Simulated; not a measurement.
# SrHfO3 (P4mm): band gap by G0W0 on LDA, part 2 of 2

Wanted: the gap of SrHfO3 (P4mm) with a many-body correction, and the time that it takes.

LDA, then G0W0 on it, plane waves, PAW. Known limits of the many-body steps: finite bands, screening cutoff and k mesh; no spin-orbit coupling in G0W0.

So far. Step 2 (Bands along the symmetry lines): Over mesh and path the gap is 3.611 eV, from k = (0.500, 0.500, 0.500) to k = Γ. The least direct gap found is 3.837 eV, at k = Γ.

In doubt: masses and optical values from hybrid runs of this build are listed as unsure (in some of the runs), which bears on the screening that GW takes from such a start.

### 3. The quasiparticle correction

G0W0 replaces the xc potential by a self-energy built once from the orbitals of the start. Levels are corrected in the window of bands that the input names, at points of the mesh.

This step: G0W0 on LDA, plane waves, PAW; PAW set soft_1.

input.yaml

```yaml
crystal:
  lattice:
    - [4.138109, 0.0, 0.0]
    - [0.0, 4.138109, 0.0]
    - [0.0, 0.0, 4.146736]
  atoms:
    - { symbol: Sr, position: [0.5, 0.5, 0.514816] }
    - { symbol: Hf, position: [0.0, 0.0, 0.992819] }
    - { symbol: O, position: [0.5, 0.0, 0.975217] }
    - { symbol: O, position: [0.0, 0.5, 0.975217] }
    - { symbol: O, position: [0.0, 0.0, 0.485932] }
kpoints:
  mp_grid: { grid: [4, 4, 4] }
hamiltonian:
  xc: lda
  pseudopotentials: { kind: paw, paw: { folder: soft_1 }, xc_functional: pbe }
scf:
  occupations: { method: fixed }
gw:
  n_empty_bands: 562
  ecut_chi: 230.0
  qp_bands: [v2, c2]
  qp_kpoints: band_edges
  screening: { model: contour_deformation }
```

Started as:

```
$ dft run input.yaml --threads 3 --pin off --max-ram 92160MiB --backend cuda --events-out ev --progress --plain --runs-dir out --devices 1 --max-vram 13GiB
```

Numbers of over 12 decimals in the logs are rounded to 6 here.

Output:

```text
GPUs: using 1 of 1 available (devices: 1).
[...]
GPU FFT provider: cuFFT
GPU libraries: cuBLAS 13.8.2, cuFFT 12.4.0, cuSOLVER 12.3.4
Crystal: 5 atoms, lattice volume = 71.008 Å³
Basis set: ecut = 420 eV, 1357 PW (Γ)
Bands: 33, of which v1, the nominal top of the filled ones, is band 27 counted from 1 (26 counted from 0)
Symmetry: 8 space group operations
[...]
k-points: 18 of 64 (time reversal used)
[...]
GPU buffer pool allocated for 27000 grid points (all kernels)
[...]
SCF iter   1: F=—  HF=-20598.484771 eV  |F-HF|=—  |Δ(HF+E_count)|=         —  Δρ=9.27e-2  dr2=5.08e0  ethr=3.10e-3  ⟨swp⟩=5.2  Hψ=2218  notcnv=0  defer=58
[...]
SCF iter  10: F=-20597.068840 eV  HF=-20597.068840 eV  |F-HF|=1.19e-8  |Δ(HF+E_count)|=   4.17e-7  Δρ=9.01e-6  dr2=4.57e-8  ethr=1.85e-10  ⟨swp⟩=11.1  Hψ=2973  notcnv=0
SCF 1 converged in 10 iterations: F = -20597.068840 eV  dr2 = 4.57e-8
[...]
NSCF: frozen V_eff on 18 k-points
the band table was solved once the SCF had ended and its energy, with any forces and stress, was formed, with the checks that follow a solve (2576 applications of the Hamiltonian). They found nothing against the state; the energy, forces and stress were not computed again (output.eigenvalues in the input reference)
[...]
G₀W₀ screening: q 1/18
[... further progress lines ...]
SCF converged after 10 iterations
Free energy (F): -20597.068840 eV
[...]
Internal energy: -20597.068840 eV  (E = F + TS)
E sigma→0 (E₀):  -20597.068840 eV
Fermi energy:    9.740438 eV
[...]
--- Band table (eV; the first three rows and the last of 18) ---
  k-point 0: bands = [... 23 lower, 8.7736, 9.4913, 9.4913, 9.5152, 13.3471, 13.4256, 13.4256, 14.0701, ... 2 higher]
  k-point 1: bands = [... 23 lower, 8.2629, 8.4143, 9.3743, 9.3743, 13.5792, 14.6691, 14.6691, 15.1727, ... 2 higher]
  k-point 2: bands = [... 23 lower, 7.7884, 8.1203, 9.3116, 9.3116, 13.8728, 16.0997, 16.1312, 16.1312, ... 2 higher]
  k-point 17: bands = [... 23 lower, 6.3032, 9.7142, 9.7404, 9.7404, 15.8641, 15.8641, 15.8807, 17.4398, ... 2 higher]
--- G₀W₀: contour deformation, 6 samples at zero and on the imaginary axis and 1 off it, 64 q-points, 562 empty bands' worth ---
  eigenvalues of the whole cell's RPA ε∞ on this k-mesh (on a slab, of 1 + 4πα/V) = 4.3915, 4.3923, 4.3923; static W/v taken at q = 0 is 0.227685
  bands read: the sum over 589 bands ends inside a degenerate multiplet in 1 slot, whose members it reads at an even weight; the widest, k=16: bands 589 to 590 (counted from 1) at 1/2 each
  gw.qp_kpoints: band_edges: 12 of 18 stored k-points solved, in 1 pass; an edge of the gap read off the rows below is read off those points alone
    valence top: of the k-points left out ik 7 came nearest to being solved in a further pass, in band 27 (counted from 1, as in the quasiparticle table): it holds the edge there only if its correction is more favourable than any solved in that band by at least 0.510 eV; those differ by 0.108 eV
    conduction bottom: of the k-points left out ik 4 came nearest to being solved in a further pass, in band 28 (counted from 1, as in the quasiparticle table): it holds the edge there only if its correction is more favourable than any solved in that band by at least 1.379 eV; those differ by 0.165 eV
    ik  band        ε_KS         Σx   Σc(E_QP)       V_xc       Z   E_QP_lin       E_QP  E_QP is
     0    26      9.4913   -27.6166     4.2930   -22.4735  0.7572     8.6321     8.6412  root
     0    27      9.5152   -27.7338     4.3194   -22.5597  0.7573     8.6514     8.6605  root
     0    28     13.3471    -9.7448    -4.6760   -15.5256  0.8231    14.4630    14.4517  root
     0    29     13.4256    -9.8660    -4.6540   -15.6226  0.8222    14.5395    14.5283  root
     1    26      9.3743   -27.5753     4.3204   -22.3920  0.7572     8.5019     8.5114  root
     1    27      9.3743   -27.5753     4.3204   -22.3920  0.7572     8.5019     8.5114  root
     1    28     13.5792   -10.0379    -4.7575   -15.9184  0.8206    14.7142    14.7021  root
     1    29     14.6691   -11.3845    -4.7231   -17.2664  0.8053    15.8423    15.8279  root
     2    26      9.3116   -27.6042     4.3540   -22.3764  0.7572     8.4280     8.4378  root
     2    27      9.3116   -27.6042     4.3540   -22.3764  0.7572     8.4280     8.4378  root
     2    28     13.8728   -10.5462    -4.8759   -16.5697  0.8167    15.0338    15.0205  root
     2    29     16.0997    -8.4384    -4.6346   -14.2098  0.8132    17.2505    17.2365  root
     3    26      9.3513   -27.4699     4.2999   -22.3080  0.7573     8.4799     8.4894  root
     3    27      9.3852   -27.6174     4.3291   -22.4222  0.7574     8.5096     8.5191  root
     3    28     13.6402   -10.1406    -4.7312   -15.9920  0.8200    14.7723    14.7603  root
     3    29     14.5731   -10.9027    -4.6746   -16.7235  0.8085    15.7330    15.7193  root
     6    26      9.2817   -27.4866     4.3353   -22.2779  0.7570     8.3985     8.4083  root
     6    27      9.3147   -27.6257     4.3622   -22.3860  0.7572     8.4273     8.4372  root
     6    28     13.9365   -10.6527    -4.8585   -16.6575  0.8161    15.0961    15.0828  root
     6    29     15.7822   -10.2748    -4.7644   -16.2181  0.8017    16.9776    16.9610  root
     8    26      8.8293   -27.8100     4.4723   -22.3903  0.7600     7.8700     7.8819  root
     8    27      9.6827   -25.4361     4.1187   -20.5436  0.7475     8.9011     8.9090  root
     8    28     16.0446   -13.1571    -5.0647   -19.4914  0.7809    17.3367    17.3141  root
     8    29     16.0720   -13.1794    -5.0649   -19.5169  0.7807    17.3673    17.3445  root
    11    26      9.0746   -24.6758     4.1295   -19.7166  0.7475     8.2349     8.2449  root
    11    27      9.3229   -25.0571     4.1487   -20.1007  0.7469     8.5061     8.5152  root
    11    28     15.4756   -11.0824    -4.8945   -17.1544  0.8016    16.6696    16.6531  root
    11    29     16.0111    -9.9234    -4.9728   -16.0905  0.8053    17.2230    17.2054  root
    13    26      9.0611   -24.6849     4.1327   -19.7223  0.7475     8.2212     8.2311  root
    13    27      9.3129   -25.0427     4.1460   -20.0890  0.7470     8.4961     8.5052  root
    13    28     15.4897   -11.1608    -4.9061   -17.2473  0.8013    16.6867    16.6701  root
    13    29     15.9539    -9.6227    -4.9265   -15.7334  0.8075    17.1550    17.1381  root
    14    26      9.1911   -24.8714     4.1414   -19.9098  0.7473     8.3613     8.3708  root
    14    27      9.7111   -25.5145     4.1243   -20.6189  0.7474     8.9320     8.9398  root
    14    28     15.9798    -8.6022    -4.7972   -14.5744  0.8173    17.1700    17.1547  root
    14    29     16.1515   -10.6915    -4.9069   -16.8139  0.7989    17.3854    17.3669  root
    15    26      8.8339   -27.8719     4.4826   -22.4360  0.7604     7.8687     7.8807  root
    15    27      9.6468   -25.4105     4.1197   -20.5171  0.7475     8.8651     8.8731  root
    15    28     16.0289   -13.1355    -5.0383   -19.4426  0.7815    17.3200    17.2975  root
    15    29     16.0289   -13.1355    -5.0383   -19.4426  0.7815    17.3200    17.2975  root
    16    26      9.1944   -24.8636     4.1395   -19.9032  0.7473     8.3639     8.3735  root
    16    27      9.6799   -25.4968     4.1250   -20.6008  0.7475     8.9011     8.9089  root
    16    28     16.1314   -10.6719    -4.8909   -16.7775  0.7993    17.3645    17.3462  root
    16    29     16.1314   -10.6719    -4.8909   -16.7775  0.7993    17.3645    17.3462  root
    17    26      9.7404   -25.5955     4.1304   -20.6954  0.7473     8.9630     8.9708  root
    17    27      9.7404   -25.5955     4.1304   -20.6954  0.7473     8.9630     8.9708  root
    17    28     15.8641    -7.5520    -4.7284   -13.4330  0.8267    17.0305    17.0168  root
    17    29     15.8641    -7.5520    -4.7284   -13.4330  0.8267    17.0305    17.0168  root
```

The job ended after 38 s (1 × NVIDIA H100 80GB HBM3 (shared by 6 runs) with 3 threads of AMD EPYC 7R13 (Zen 3), shared host; peak memory 2.1 GiB).

Numbers from this step:

| Property | Result |
| --- | --- |
| bands summed | 589 |
| RPA ε∞ on this mesh (eigenvalues) | 4.391, 4.392, 4.392 |
| plane waves in the screening matrix | 587 |
| q-points in the mesh | 64 |
| G0W0 gap over the corrected points | 5.481 eV |
| k of the valence top | -0.5, -0.5, -0.5 |
| k of the conduction bottom | 0, 0, 0 |
| starting gap on the mesh | 3.607 eV |
| Z at the valence top | 0.7473 |
| Z at the conduction bottom | 0.8231 |
| least direct G0W0 gap over the corrected points | 5.791 eV |

Over 12 of 18 irreducible mesh points the G0W0 gap is 5.481 eV, from k = (-0.500, -0.500, -0.500) to k = Γ. The LDA gap of this run on the mesh is 3.607 eV. The two states that bound the G0W0 gap lie that far apart at the start, so the correction of the gap is 5.481 − 3.607 = +1.874 eV. The start of this run differs from the step before in mesh (6×6×6 and 4×4×4).

Labels follow the order of the start: v1 is the top filled band, c1 the lowest empty one; levels that stay degenerate share a row, the window can cut a multiplet, doubted levels are not marked in this list, bands outside the window were not corrected, and the list may be a part of the corrected levels. The levels before and after the correction (eV, zero at the valence-band top of each column):

```csv
,conduction bottom,valence top
Kohn-Sham,3.61,0.00
G0W0,5.48,0.00
```

```csv
,level,occupation,energy (eV)
Kohn-Sham,Γ v2,2,-0.249
Kohn-Sham,Γ v1,2,-0.225
Kohn-Sham,Γ c1,0,3.607
Kohn-Sham,Γ c2,0,3.685
Kohn-Sham,(-0.5 -0.5 -0.5) v2-v1,2,0.000
Kohn-Sham,(-0.5 -0.5 -0.5) c1-c2,0,6.124
G0W0,Γ v2,2,-0.330
G0W0,Γ v1,2,-0.310
G0W0,Γ c1,0,5.481
G0W0,Γ c2,0,5.558
G0W0,(-0.5 -0.5 -0.5) v2-v1,2,0.000
G0W0,(-0.5 -0.5 -0.5) c1-c2,0,8.046
```

The parts of the quasiparticle energy for the two states that bound the G0W0 gap, in eV on the run's own scale (QP = start + Σx + Σc − Vxc, with Σc at the quasiparticle energy):

```csv
edge,k,band,start,Σx,Σc,Vxc,Z,QP
valence top,"(-0.500, -0.500, -0.500)",26,9.740,−25.596,4.130,−20.695,0.747,8.971
conduction bottom,Γ,28,13.347,−9.745,−4.676,−15.526,0.823,14.452
```

### 4. Spin-orbit coupling

This run has two-component orbitals with spin-orbit coupling.

This step: DFT, LDA with spin-orbit coupling, plane waves, PAW; PAW set soft_1.

input.yaml

```yaml
crystal:
  lattice:
    - [4.138109, 0.0, 0.0]
    - [0.0, 4.138109, 0.0]
    - [0.0, 0.0, 4.146736]
  atoms:
    - { symbol: Sr, position: [0.5, 0.5, 0.514816] }
    - { symbol: Hf, position: [0.0, 0.0, 0.992819] }
    - { symbol: O, position: [0.5, 0.0, 0.975217] }
    - { symbol: O, position: [0.0, 0.5, 0.975217] }
    - { symbol: O, position: [0.0, 0.0, 0.485932] }
kpoints:
  mp_grid: { grid: [6, 6, 6] }
  band_path:
    path:
      - [0.0, 0.0, 0.0]
      - [0.0, 0.5, 0.0]
      - [0.5, 0.5, 0.0]
      - [0.0, 0.0, 0.5]
      - [0.0, 0.5, 0.5]
      - [0.5, 0.5, 0.5]
    npoints: 1
hamiltonian:
  xc: lda
  pseudopotentials: { kind: paw_fr, paw: { folder: soft_1 }, xc_functional: pbe }
scf:
  occupations: { method: fixed }
  n_extra_bands: 10
magnetization:
  noncollinear: true
  spin_orbit: true
output:
  eigenvalues: true
  write_density: true
  write_potential: true
  elf: true
  volumetric_format: npy
```

Output:

```text
[...]
GPUs: using 1 of 1 available (devices: 1).
[...]
non-collinear run that drives no moment, with spin-orbit: no starting moment large enough to seed its density (crystal.atoms[].spin), no starting occupations that ask for one, no magnetisation constraint and no magnetic field, so the semilocal B_xc is pinned to zero
[...]
GPU FFT provider: cuFFT
GPU libraries: cuBLAS 13.8.2, cuFFT 12.4.0, cuSOLVER 12.3.4
Crystal: 5 atoms, lattice volume = 71.008 Å³
Basis set: ecut = 420 eV, 1357 PW (Γ)
Bands: 64, of which v1, the nominal top of the filled ones, is band 54 counted from 1 (53 counted from 0)
Symmetry: 8 space group operations + 8 with time reversal
[...]
k-points: 40 of 216 (time reversal used)
Projection manifold: j_resolved (fully-relativistic pseudo-atomic orbitals)
[...]
GPU buffer pool allocated for 27000 grid points (all kernels)
[...]
SCF iter   1: F=—  HF=-20616.924795 eV  |F-HF|=—  |Δ(HF+E_count)|=         —  Δρ=9.32e-2  dr2=5.18e0  dr2_m=0.00e0 (ungated)  ethr=3.10e-3  |M|=0.00e0 ∫|m|=0.00e0 μB  |m|>n=0.0e0 m-floor=0.0e0 τ_xc=0.0e0  β_m=0.30  ⟨swp⟩=6.7  Hψ=10826  notcnv=0  defer=212
[...]
spin=Noncollinear: Resta preconditioning applied to the charge; magnetization (m_x, m_y, m_z) channels mix plain (no charge-response kernel on spin).
SCF iter   2: F=—  HF=-20615.834919 eV  |F-HF|=—  |Δ(HF+E_count)|=    1.09e0  Δρ=4.48e-2  dr2=1.21e0  dr2_m=0.00e0 (ungated)  ethr=3.10e-3  |M|=0.00e0 ∫|m|=0.00e0 μB  |m|>n=0.0e0 m-floor=0.0e0 τ_xc=0.0e0  β_m=0.40  ⟨swp⟩=3.6  Hψ=4991  notcnv=0  defer=203
[...]
SCF iter  11: F=-20615.482241 eV  HF=-20615.482241 eV  |F-HF|=3.31e-9  |Δ(HF+E_count)|=   1.56e-8  Δρ=3.06e-6  dr2=5.24e-9  dr2_m=0.00e0 (ungated)  ethr=1.85e-10  |M|=0.00e0 ∫|m|=0.00e0 μB  |m|>n=0.0e0 m-floor=0.0e0 τ_xc=0.0e0  ⟨swp⟩=16.8  Hψ=11911  notcnv=0
SCF 1 converged in 11 iterations: F = -20615.482241 eV  dr2 = 5.24e-9
[...]
SCF converged after 11 iterations
Magnetization: |M| = 0.0000 μB,  M = (+0.0000, +0.0000, +0.0000) μB
Absolute magnetization: 0.0000 μB (∫|m|)
  site 0: m = (+0.0000, +0.0000, +0.0000) μB, |m| = 0.0000 μB  (R = 1.16 Å)
  site 1: m = (+0.0000, +0.0000, +0.0000) μB, |m| = 0.0000 μB  (R = 0.84 Å)
  site 2: m = (+0.0000, +0.0000, +0.0000) μB, |m| = 0.0000 μB  (R = 0.85 Å)
  site 3: m = (+0.0000, +0.0000, +0.0000) μB, |m| = 0.0000 μB  (R = 0.85 Å)
  site 4: m = (+0.0000, +0.0000, +0.0000) μB, |m| = 0.0000 μB  (R = 0.84 Å)
Free energy (F): -20615.482241 eV
[...]
Internal energy: -20615.482241 eV  (E = F + TS)
E sigma→0 (E₀):  -20615.482241 eV
Fermi energy:    9.735860 eV
[...]
--- Band table (eV; the first three rows and the last of 40) ---
  k-point 0: bands = [... 50 lower, 9.5749, 9.5749, 9.5931, 9.5931, 13.2849, 13.2849, 13.3385, 13.3385, ... 6 higher]
  k-point 1: bands = [... 50 lower, 9.3365, 9.3365, 9.5167, 9.5167, 13.4363, 13.4363, 13.9612, 13.9612, ... 6 higher]
  k-point 2: bands = [... 50 lower, 9.2285, 9.2285, 9.4525, 9.4525, 13.7055, 13.7055, 15.2370, 15.2370, ... 6 higher]
  k-point 39: bands = [... 50 lower, 9.7269, 9.7269, 9.7359, 9.7359, 15.8123, 15.8123, 15.8766, 15.8766, ... 6 higher]
```

The job ended after 12 s (1 × NVIDIA H100 80GB HBM3 (shared by 6 runs) with 3 threads; peak memory 1.1 GiB; 12 s of CPU time).

This step gave:

```
gap                  : 3.549 eV
valence top at       : A
conduction bottom at : Γ
least direct gap     : 3.692 eV
```

Over mesh and listed points the gap is 3.549 eV, from k = (0.500, 0.500, 0.500) to k = Γ. The least direct gap found is 3.692 eV, at k = Γ. LDA+SOC against LDA: 3.549 − 3.611 = −0.062 eV, with the same mesh, set of files (read in its fully relativistic form for the spin-orbit run) and cutoff, and both edges at the same k points. The spin-orbit run sees mesh and listed points alone, so its gap is an upper bound: the coupling can move an edge off these points, the more so as this crystal has no centre of inversion, and the change over the zone, its sign included where it is small, is not known.

### 5. Side by side

Each gap is the least one over the points named; times are wall times on shared hosts, not benchmarks. A G0W0 time includes the run's own self-consistent start. Runs with listed points see these and the mesh alone, so an edge that moves elsewhere is missed. Rows marked * are further runs, not shown as steps, whose inputs differ from the G0W0 step on the same start in the columns given; solver thresholds can differ too. Symmetry makes (0.500, 0.500, 0.500) and (-0.500, -0.500, -0.500) one point.

```csv
level,mesh,"files, cutoff","bands summed, screening",points,gap (eV),valence top,conduction bottom,least direct gap (eV),time
LDA,6×6×6,"soft_1 PAW, 420 eV",-,mesh and path,3.611,"(0.500, 0.500, 0.500)",Γ,3.837,7.1 s
LDA+SOC,6×6×6,"soft_1 PAW, 420 eV",-,mesh and listed points,3.549,"(0.500, 0.500, 0.500)",Γ,3.692,12 s
G0W0@LDA*,4×4×4,"soft_1 PAW, 420 eV","119, 69 eV",12 of 18 irreducible mesh points,5.355,"(-0.500, -0.500, -0.500)",Γ,5.644,15 s
G0W0@LDA*,4×4×4,"soft_1 PAW, 420 eV","288, 138 eV",12 of 18 irreducible mesh points,5.385,"(-0.500, -0.500, -0.500)",Γ,5.683,22 s
G0W0@LDA,4×4×4,"soft_1 PAW, 420 eV","589, 230 eV",12 of 18 irreducible mesh points,5.481,"(-0.500, -0.500, -0.500)",Γ,5.791,38 s
G0W0@LDA*,4×4×4,"soft_1 PAW, 420 eV","288, 138 eV, plasmon pole",12 of 18 irreducible mesh points,5.365,"(-0.500, -0.500, -0.500)",Γ,5.655,24 s
```

### 6. Summary of results

```
LDA gap over mesh and path                         : 3.611 eV, from k = (0.500, 0.500, 0.500) to k = Γ
G0W0@LDA gap over 12 of 18 irreducible mesh points : 5.481 eV, from k = (-0.500, -0.500, -0.500) to k = Γ
LDA+SOC gap over mesh and listed points            : 3.549 eV
GW settings                                        : 4×4×4 mesh, 562 empty bands, screening to 230 eV, PAW set soft_1 files
known limits                                       : finite bands, screening cutoff and k mesh; no spin-orbit coupling in G0W0
```

Over 12 of 18 irreducible mesh points the G0W0 gap is 5.481 eV, from k = (-0.500, -0.500, -0.500) to k = Γ. The LDA gap of this run on the mesh is 3.607 eV. The two states that bound the G0W0 gap lie that far apart at the start, so the correction of the gap is 5.481 − 3.607 = +1.874 eV. The valence state moves by 8.971 − 9.740 = −0.769 eV and the conduction state by 14.452 − 13.347 = +1.105 eV, on the run's own scale; with 119 bands the edge states move by −0.238 and +1.510 eV, so the split between the edges depends on the bands and cutoff. Both edges that LDA shows over mesh and path lie at k points where levels were corrected. Levels at other points were not corrected, so a lower G0W0 gap elsewhere in the zone is not ruled out. From 119 bands and 69 eV to 589 bands and 230 eV the gap moves by 5.481 − 5.355 = +0.126 eV (rung by rung 5.355, 5.385, 5.481 eV); bands and screening cutoff rise together, so their parts are not told apart. A line in one over the bands through the two highest rungs gives 5.481 + (5.481 − 5.385) × 288 / (589 − 288) = 5.573 eV, and through the pair below 5.385 + (5.385 − 5.355) × 119 / (288 − 119) = 5.406 eV. The two differ by 0.167 eV, not under the 0.030 eV asked, so the law does not hold well over these rungs and the limit is not known. With the plasmon pole model in place of the contour deformation model and all else as in the G0W0@LDA row with 288 bands, the gap differs by 5.365 − 5.385 = −0.020 eV. G0W0 on other starts in this series, not shown as steps and not all at these settings: 5.987 eV on HSE06 (4×4×4, soft_1 PAW, 288 bands, 138 eV) and 6.206 eV on PBE0 (4×4×4, soft_1 PAW, 288 bands, 138 eV). LDA+SOC against LDA: 3.549 − 3.611 = −0.062 eV, with the same mesh, set of files (read in its fully relativistic form for the spin-orbit run) and cutoff, and both edges at the same k points. The spin-orbit run sees mesh and listed points alone, so its gap is an upper bound: the coupling can move an edge off these points, the more so as this crystal has no centre of inversion, and the change over the zone, its sign included where it is small, is not known. What spin-orbit coupling does to the G0W0 levels was not computed, so no sum with the G0W0 gap is formed. The G0W0 runs are scalar-relativistic. No pair of G0W0 runs that differ in the mesh alone is shown (4×4×4 is a supercell whose nearest images lie 17 Å apart), so the error from the mesh is not known here. G0W0@LDA runs of this series with other atomic data on the same mesh, not shown as steps, give 5.394 eV (hard PAW, 930 eV, 288 bands, screening to 138 eV; the table's row with the same empty bands and screening cutoff has 5.385 eV); where bands and cutoffs differ too, the part of the files is not isolated.

[Paths, hosts, dates, memory and timing lines, banners, echoed tables and standing remarks are left out of the program output.]

[Logs are printed without paths, hosts, clocks, repeated set-up lines and the standing remarks that a program may print on its own settings, such as how far it seeks lower states.]

[Runs of the session that timed out or met a known fault of the program may be left out.]

[Cells called generated may have been cut or substituted from an entry of the Crystallography Open Database or the Materials Project.]

[Hosts, paths, dates, database ids (printed as entryN), source tags and the programs' standing remarks are cut or masked in the printed files.]

[Where an RPA ε∞ is given, it is that of the G0W0 mesh and is not shown converged in it. Names of k-points follow the symmetry that the program found, which can be lower than the space group named. Band edges on a path are those of the sampled points; other points can move an edge, and change direct to indirect where valleys lie close.]

[Hybrid gaps are those of their k-mesh and are not shown converged in it.]
